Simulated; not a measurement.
# Levels of theory for the phonons of YB6 (Pm-3m), part 2 of 2

Which level is worth its cost for the vibrations of YB6 (Pm-3m)?

DFT PBEsol, scalar-relativistic, plane waves, PAW; PAW set soft_1 (the session's first sound run).

So far, highest optical mode at the zone centre (no LO-TO term) (cm⁻¹): step 5 (phonons at this level, cutoff 420 eV, level PBEsol, PAW …) 1363; step 7 (LDA, PAW; PAW set soft_1, cell volume -2.5 %) 1388.

The database entry behind the starting cell differs from later determinations by our own check (about 0.3 % long, ideal inner coordinate), so it need not match the best structure at ambient conditions.

**8. Relaxation at the next level, cutoff 500 eV, level r2SCAN, PAW; PAW set soft 1**

The meta-GGA r2SCAN uses the kinetic energy density and often gives cells nearer experiment than a GGA. The cell is relaxed at this level first, starting from the base cell; the level goes from PBEsol, PAW; PAW set soft_1 to r2SCAN, PAW; PAW set soft_1, with a cutoff of 500 eV.

This step: DFT r2SCAN, scalar-relativistic, plane waves, PAW; PAW set soft_1.

The input, input.yaml:

```yaml
crystal:
  lattice:
    - [4.0754271314, 0.0, 0.0]
    - [0.0, 4.0754271314, 0.0]
    - [0.0, 0.0, 4.0754271314]
  atoms:
    - { symbol: "Y", position: [0.0, 0.0, 0.0] }
    - { symbol: B, position: [0.1987941693, 0.5, 0.5] }
    - { symbol: B, position: [0.5, 0.1987941693, 0.5] }
    - { symbol: B, position: [0.8012058307, 0.5, 0.5] }
    - { symbol: B, position: [0.5, 0.8012058307, 0.5] }
    - { symbol: B, position: [0.5, 0.5, 0.1987941693] }
    - { symbol: B, position: [0.5, 0.5, 0.8012058307] }
kpoints:
  mp_grid: { grid: [12, 12, 12] }
hamiltonian:
  xc: r2scan
  pseudopotentials: { kind: paw, paw: { folder: soft_1 } }
scf:
  occupations: { method: methfessel_paxton, width: 0.2 }
output:
  forces: true
  stress: true
  eigenvalues: true
relax:
  adjacent_minimum: "off"
  f_tol: 0.001
  max_steps: 60
  cell: { stress_tol: 0.01 }
```

Launch:

```
dft run input.yaml --threads 4 --pin off --max-ram 16384MiB --backend cpu --events-out ev --progress --plain --runs-dir out
```

Numbers of over 12 decimals in the logs are rounded to 6 here.

Output:

```text
[...]
Crystal: 7 atoms, lattice volume = 67.689 Å³
Basis set: ecut = 500 eV, 1743 PW (Γ), exchange–correlation on 120×120×120 points (64 copies of the dense FFT grid, shifted against one another)
Bands: 22, of which v1, the nominal top of the filled ones, is band 15 counted from 1 (14 counted from 0)
Symmetry: 48 space group operations
[...]
k-points: 84 of 1728
[...]
cell:  # Å, volume = 68.3617 Å³
    - [4.088879, 0, 0]
    - [0, 4.088879, 0]
    - [0, 0, 4.088879]
  atoms:
    - { symbol: Y, position: [0, 0, 0] }
    - { symbol: B, position: [0.198920, 0.5, 0.5] }
    - { symbol: B, position: [0.5, 0.198920, 0.5] }
    - { symbol: B, position: [0.801080, 0.5, 0.5] }
    - { symbol: B, position: [0.5, 0.801080, 0.5] }
    - { symbol: B, position: [0.5, 0.5, 0.198920] }
    - { symbol: B, position: [0.5, 0.5, 0.801080] }
[key lines of the parts left out:]
SCF converged after 5 iterations
Free energy (F): -4802.331924 eV
Fermi energy:    11.866584 eV
P = ⅓ Tr σ = 0.0002 GPa (0.002 kbar)
```

It took 23 s on 4 threads of Arm Neoverse V1, shared host; peak memory 0.58 GiB; 89 s of CPU time.

Step by step:

```
step  energy less that of the first step (eV)  largest force component (eV/Å)  pressure (GPa)  volume (Å³)
   1                                   0.0000                          0.0010            1.80        67.69
   2                                  -0.0033                          0.0355            0.58        68.15
   3                                  -0.0037                          0.0167            0.04        68.35
   4                                  -0.0037                          0.0042            0.00        68.36
   5                                  -0.0037                          0.0003            0.00        68.36
  6*                                  -0.0037                          0.0003            0.00        68.36
```

Relaxation steps marked * repeat the geometry before them on a plane-wave basis chosen anew for their cell, so energy and pressure can jump there.

Forces are held to the 48 operations that the run works with; a distortion that breaks them can't arise in this run.

```
conventional cell, symmetrised  before  after  change
                         a (Å)   4.075  4.089  +0.3 %
                         b (Å)   4.075  4.089  +0.3 %
                         c (Å)   4.075  4.089  +0.3 %
              volume (Å³/atom)    9.67   9.77  +1.0 %
```

This step gave:

| Property | Result |
| --- | --- |
| pressure | 1.73e-4 GPa |
| volume per atom | 9.766 Å³ |

The volume is 9.77 Å³/atom, +1.0 % against the base level.

**9. Phonons at this level, cutoff 500 eV, level r2SCAN, PAW; PAW set soft 1**

Phonons at this level's own cell.

input.yaml, the sections that differ from step 8:

```yaml
crystal:
  lattice:
    - [4.088878957, 0.0, 0.0]
    - [0.0, 4.088878957, 0.0]
    - [0.0, 0.0, 4.088878957]
  atoms:
    - { symbol: "Y", position: [0.0, 0.0, 0.0] }
    - { symbol: B, position: [0.198920374, 0.5, 0.5] }
    - { symbol: B, position: [0.5, 0.198920374, 0.5] }
    - { symbol: B, position: [0.801079626, 0.5, 0.5] }
    - { symbol: B, position: [0.5, 0.801079626, 0.5] }
    - { symbol: B, position: [0.5, 0.5, 0.198920374] }
    - { symbol: B, position: [0.5, 0.5, 0.801079626] }
output:
  eigenvalues: true
phonons:
  method: dfpt
# kpoints, hamiltonian, scf: as in step 8
# relax: removed
```

Output:

```text
[...]
Crystal: 7 atoms, lattice volume = 68.362 Å³
Basis set: ecut = 500 eV, 1743 PW (Γ), exchange–correlation on 150×150×150 points (125 copies of the dense FFT grid, shifted against one another)
Bands: 22, of which v1, the nominal top of the filled ones, is band 15 counted from 1 (14 counted from 0)
Symmetry: 48 space group operations
k-points: 518 of 1728 (irreducible under 2 space group operations, time reversal used)
[...]
k-point 2: bands = [... 11 lower, 8.9157, 8.9157, 9.7859, 11.0132, 13.1392, 13.6618, 13.6618, 14.6112, ... 3 higher]
  k-point 517: bands = [... 11 lower, 9.0288, 9.0288, 9.0288, 14.6690, 14.6690, 14.9208, 15.0739, 15.0739, ... 3 higher]
[...]
ASR residual: 5.527e-4 → 0.000e0 eV/Å²; symmetrization residual: 3.467e-6 eV/Å²
  ASR residual per site (eV/Å²): 1.98e-5 5.53e-4 5.53e-4 5.53e-4 5.53e-4 5.53e-4 5.53e-4
[...]
[key lines of the parts left out:]
SCF converged after 11 iterations
Free energy (F): -4802.331924 eV
Fermi energy:    11.866583 eV
```

It took 3.8 min on 4 threads; peak memory 3.7 GiB.

The highest optical mode at the zone centre (no LO-TO term) is 1345.9 cm⁻¹, -17.5 cm⁻¹ against the base run, at a volume +1.0 % from the base. Acoustic zeros apart, the lowest mode solved is real, 117 cm⁻¹.

**10. Side by side**

Times are for 4 threads of Arm Neoverse V1, shared host. Results by setting:

```
no.                        level  highest optical mode at the zone centre (no LO-TO term) (cm⁻¹)  volume per atom (Å³)  lowest optical zone-centre mode (cm⁻¹)     time  memory (GiB)
  1  PBEsol, PAW; PAW set soft_1                                                            1363                 9.670                                   106.5     50 s           2.0
  2     LDA, PAW; PAW set soft_1                                                            1388                 9.425                                   112.8     49 s           1.9
  3  r2SCAN, PAW; PAW set soft_1                                                            1346                 9.766                                   117.3  3.8 min           3.7
```

**11. The ladder**

All rungs together, with their cost.

Cost is the CPU time of the rung's last relaxation and its phonon run. Ladder, by row:

| level | volume (Å³/atom) | gap on mesh (eV) | highest optical mode at Γ (cm⁻¹) | lowest solved mode, acoustic zeros apart (cm⁻¹) | highest frequency (cm⁻¹) | zero-point energy (eV/cell) | mean ε∞ | core-minutes |
| --- | --- | --- | --- | --- | --- | --- | --- | --- |
| PBEsol, PAW; PAW set soft_1 | 9.67 | 0 | 1363 | 106.5 | – | – | – | 3.6 |
| LDA, PAW; PAW set soft_1 | 9.425 | 0 | 1388 | 112.8 | – | – | – | 4 |
| r2SCAN, PAW; PAW set soft_1 | 9.766 | 0 | 1346 | 117.3 | – | – | – | 16.2 |

**12. What came out**

| Property | Result |
| --- | --- |
| highest optical mode at the zone centre (no LO-TO term), PBEsol, PAW; PAW set soft_1 | 1363 cm⁻¹ |
| highest optical mode at the zone centre (no LO-TO term), LDA, PAW; PAW set soft_1 | 1388 cm⁻¹ |
| highest optical mode at the zone centre (no LO-TO term), r2SCAN, PAW; PAW set soft_1 | 1346 cm⁻¹ |

By the CPU time of the phonon run, the cheapest rung within 2 % of the dearest one (r2SCAN, PAW; PAW set soft_1, 1346 cm⁻¹) in this frequency is PBEsol, PAW; PAW set soft_1 (1363 cm⁻¹). Cost alone does not say which rung is right; that takes a measurement or a higher method. Across the rungs the highest optical mode at the zone centre (no LO-TO term) spans 1346 cm⁻¹ (r2SCAN, PAW; PAW set soft_1) to 1388 cm⁻¹ (LDA, PAW; PAW set soft_1), a spread of 3.1 % of the base value, while the cell spans 9.42 (LDA, PAW; PAW set soft_1) to 9.77 Å³/atom (r2SCAN, PAW; PAW set soft_1). Rung by rung, a larger cell goes with a softer mode, which suggests that volume drives much of the spread. The phonon runs cost from 3.1 min (LDA, PAW; PAW set soft_1) to 15 min (r2SCAN, PAW; PAW set soft_1) of CPU time. The lowest optical mode at Γ spans 106 cm⁻¹ (PBEsol, PAW; PAW set soft_1) to 117 cm⁻¹ (r2SCAN, PAW; PAW set soft_1). With no gap, or one that is small against the smearing, the frequencies hang on the k mesh and the smearing, most of all near Kohn anomalies. The phonon runs are without spin polarisation, although the cell has an odd electron count. The PAW files were made for PBE and serve the other functionals too. These are harmonic frequencies at zero temperature: anharmonic shifts, linewidths and thermal expansion are left out.

[Logs are printed without paths, hosts, clocks, repeated set-up lines and the standing remarks that a program may print on its own settings, such as how far it seeks lower states.]

[Hosts, paths, dates, database ids (printed as entryN), source tags and the programs' standing remarks are cut or masked in the printed files.]
